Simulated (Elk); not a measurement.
# Zincblende CdS: the rise of the dielectric function from a bootstrap long-range kernel

The refractive index of a semiconductor in its transparent range follows from the dielectric function below the absorption edge. The random-phase approximation (RPA) leaves out the attraction between the excited electron and its hole, and so misses part of the polarizability. A kernel $-\alpha/q^2$ restores some of it at almost no cost. We ask how much it adds in zincblende CdS, a direct-gap semiconductor, at zero frequency and at a photon energy below the edge.

## From the Dyson equation to a quadratic

In atomic units, the response without the long-range Coulomb term $v_0=4\pi/q^2$ obeys

$$\bar\chi=\chi_0+\chi_0(\bar v+f_{xc})\bar\chi,\qquad \varepsilon=1-v_0\bar\chi_{00}.$$

Here $\bar v$ is the Coulomb interaction at finite reciprocal-lattice vectors $\mathbf G$, which produces the local fields. The first approximation is to let $f_{xc}=-\alpha/q^2$ act on the head alone, the element with both vectors zero. For the head, $1/\bar\chi=1/\bar\chi_{RPA}-f_{xc}$ then holds exactly, and

$$\varepsilon-1=\frac{\varepsilon_{RPA}-1}{1-\dfrac{\alpha}{4\pi}(\varepsilon_{RPA}-1)}.$$

The second assumption fixes $\alpha$. The bootstrap condition $f_{xc}=\varepsilon^{-1}(0)/\chi_0(0)$ gives

$$\frac{\alpha}{4\pi}=\frac{1}{\varepsilon(0)\,x_0},\qquad x_0=\varepsilon_{IP}(0)-1,$$

where $\varepsilon_{IP}$ is the independent-particle constant. With $x=\varepsilon_{RPA}(0)-1$, inserting this into the static formula yields

$$x_0\varepsilon^2-(x+x_0+xx_0)\,\varepsilon+x=0.$$

The larger root is the physical one. If local fields are ignored in the kernel, $x_0\approx x$, and the equation shortens to $(\varepsilon-1)^2=\varepsilon x$.

## The numbers for CdS

| quantity | symbol | value | unit | origin |
| --- | --- | --- | --- | --- |
| origin of the cell | $\text{cell}$ | measured (diffraction) | – | structure |
| k-point mesh of the calculation | $\mathbf{k}$ | 9×9×9 | – | setting of the run |
| Lorentzian broadening of the spectrum | $\eta$ | 0.15 | eV | setting of the run |
| least direct gap on the mesh, scissors shift included | $E_g^{dir}$ | 2.716 | eV | computed [1] |
| scissors shift in both calculations | $\Delta$ | 0 | eV | chosen condition |
| static RPA dielectric constant with local fields | $\varepsilon_{RPA}(0)$ | 3.842 | – | computed [2] |
| photon energy below the edge | $E_b$ | 1.92 | eV | chosen condition |
| RPA ε₁ there | $\varepsilon_{RPA}(E_b)$ | 4.166 | – | computed [2] |
| static constant without local fields (independent particles) | $\varepsilon_{IP}(0)$ | 4.345 | – | computed [2] |

[1] Computed: Elk 11.2.3, DFT, mBJ, all-electron APW+lo, Dirac cores, scalar-relativistic bands, ground state.

[2] Computed: Elk 11.2.3, DFT, mBJ, all-electron APW+lo, Dirac cores, scalar-relativistic bands, linear-response TDDFT, optical limit.

The two static susceptibilities are

$$x=3.842-1=2.842,\qquad x_0=4.345-1=3.345.$$

The short form, with $x_0\approx x$, gives

$$\varepsilon^{(1)}(0)=1+\frac{2.842}{2}+\sqrt{\frac{2.842^2}{4}+2.842}=1+\frac{2.842}{2}+2.205=4.626.$$

Keeping $x_0$, the linear coefficient is

$$b=x+x_0+xx_0=2.842+3.345+2.842\times3.345=15.69,$$

and the larger root is

$$\varepsilon(0)=\frac{15.69+\sqrt{15.69^2-38.03}}{2\times3.345}=\frac{15.69+14.43}{2\times3.345}=4.502.$$

The rise over the RPA and the strength of the kernel follow:

$$\delta\varepsilon=4.502-3.842=0.660,\qquad \alpha=\frac{4\pi}{4.502\times3.345}=0.834.$$

The same static $\alpha$ is now used at $E_b=1.92$ eV, well below the least direct gap of 2.716 eV:

$$\varepsilon(E_b)=1+\frac{4.166-1}{1-0.834\times(4.166-1)/4\pi}=1+\frac{4.166-1}{0.7899}=5.008.$$

Absorption is small there, so the refractive index is $n(E_b)=\sqrt{5.008}=2.238$. The rise is $5.008-4.166=0.842$, larger than the static one because $\varepsilon_{RPA}-1$ grows towards the edge, which raises the numerator and shrinks the denominator.

A bound exciton would appear as a pole below the edge, where the denominator vanishes. This requires

$$\varepsilon_c=1+\frac{4\pi}{0.834}=16.1.$$

| step | symbol | value | unit |
| --- | --- | --- | --- |
| static RPA susceptibility | $x$ | 2.842 | – |
| independent-particle susceptibility | $x_0$ | 3.345 | – |
| static constant, bootstrap with ε₀ ≈ ε_RPA | $\varepsilon^{(1)}(0)$ | 4.626 | – |
| linear coefficient of the quadratic | $b$ | 15.69 | – |
| static constant, bootstrap with ε₀ kept | $\varepsilon(0)$ | 4.502 | – |
| strength of the kernel | $\alpha$ | 0.834 | – |
| rise over the RPA | $\delta\varepsilon$ | 0.660 | – |
| ε₁ at the chosen energy with the kernel | $\varepsilon(E_b)$ | 5.008 | – |
| refractive index there | $n(E_b)$ | 2.238 | – |
| RPA ε₁ needed for a bound exciton | $\varepsilon_c$ | 16.1 | – |

## Against the full matrix solution

| quantity | model | reference value | unit | model less reference |
| --- | --- | --- | --- | --- |
| static constant, against the full matrix solution with the kernel on all reciprocal-lattice vectors | 4.502 | 4.413 (a) | – | +0.089 (+2.0 %) |
| static constant with ε₀ ≈ ε_RPA, same reference | 4.626 | 4.413 (a) | – | +0.21 (+4.8 %) |
| rise over the RPA | 0.660 | 0.571 (a) | – | +0.0890 (+15.6 %) |
| ε₁ below the edge | 5.008 | 4.895 (a) | – | +0.11 (+2.3 %) |

(a) Full calculation, as in [2].

The reference is a calculation on the same bands, with the kernel on all reciprocal-lattice vectors. Most of the static constant enters through $\varepsilon_{RPA}$, so the agreement to 2.0 % flatters the formula. The rise is the fairer measure, and it is 15.6 % too large. At 1.92 eV the full solution rises by $4.895-4.166$, or about 0.73, against our 0.842.

The difference must come from the kernel elements at finite $\mathbf G$, and their sign can be argued. Read as a matrix equation in symmetric form, the bootstrap condition is

$$f_{\mathbf G\mathbf G'}=-\frac{\sqrt{v_{\mathbf G}v_{\mathbf G'}}\;\varepsilon^{-1}_{\mathbf G\mathbf G'}}{x_0},$$

and to first order these elements change the head by $\delta\bar\chi_{00}=\sum\bar\chi_{0\mathbf G}f_{\mathbf G\mathbf G'}\bar\chi_{\mathbf G'0}$.

- **Both vectors finite.** These elements are attractive. They weaken the local fields and raise $\varepsilon$, by at most about $L/x_0$, where $L=v_0\sum v_{\mathbf G}|\bar\chi_{0\mathbf G}|^2$.
- **One vector zero.** Here $\varepsilon^{-1}_{0\mathbf G}=\sqrt{v_0v_{\mathbf G}}\,\bar\chi_{0\mathbf G}/\varepsilon$. Since $\bar\chi_{00}$ is negative, these elements lower $\varepsilon$, by $2(\varepsilon-1)L/(\varepsilon x_0)$, or roughly $1.6\,L/x_0$.

The lowering wins. To lowest order in the local fields $L\approx x_0-x$, about 0.5, so the net effect is a reduction of roughly 0.1. A correction of this sign and size would bring the closed form close to the reference.

The short form misses by more because it puts the smaller $x$ in place of $x_0$ in the denominator of $\alpha$, which makes the kernel too strong.

For zincblende CdS, then, this kernel raises the static constant by 0.571 in the full solution and by 0.660 in the closed form. At 1.92 eV the two rises are about 0.73 and 0.842.

## Where the kernel stops being useful

At 1.92 eV $\varepsilon_{RPA}$ is about a quarter of the value needed for a pole. At a three-dimensional band edge it stays finite, so a kernel this weak is not expected to bind an exciton. It imitates the electron-hole attraction by moving absorption strength to lower energy, which serves the refractive index in the transparent range. Direct-gap semiconductors do have bound excitons, with binding energies small against the gap. One static $\alpha$ cannot give their series of levels, and the broadening of 0.15 eV blurs the edge where they would lie.

## The limiting input

Differentiating the quadratic gives

$$(2x_0\varepsilon-b)\,d\varepsilon=\left[(1+x_0)\varepsilon-1\right]dx-\varepsilon(\varepsilon-1-x)\,dx_0,$$

which for CdS is roughly $d\varepsilon\approx1.3\,dx-0.2\,dx_0$.

The static constant is limited by the RPA susceptibility $x$. Suppose that a change in the bands moves $x$ and $x_0$ together by 10 %. The constant then shifts by about 0.3, almost exactly as much as $\varepsilon_{RPA}$ itself, while the rise changes by only about 0.01. The rise depends mainly on the ratio of $x$ to $x_0$, that is, on the strength of the local fields. Compared with such a common shift, the restriction of the kernel to the head is the larger source of error in the rise.

Measured cost of this study's runs, whether or not they are used above (Elk, CdS, 2 atoms, k-mesh 9×9×9), all on 4 threads of Arm Neoverse V1, shared host:

| run | level | local-field cutoff | runs | wall time |
| --- | --- | --- | --- | --- |
| SCF | LDA, LAPW | – | 1 | 11 s |
| SCF | PBE, LAPW | – | 1 | 12 s |
| SCF | mBJ, LAPW | – | 1 | 45 s |
| – | mBJ, LAPW | 2 1/bohr | 2 | 4.6 to 4.7 min each |
| SCF | mBJ, LAPW, spin-orbit | – | 1 | 3.8 min |

[Starting structures of one or more of these runs were taken from the Crystallography Open Database.]
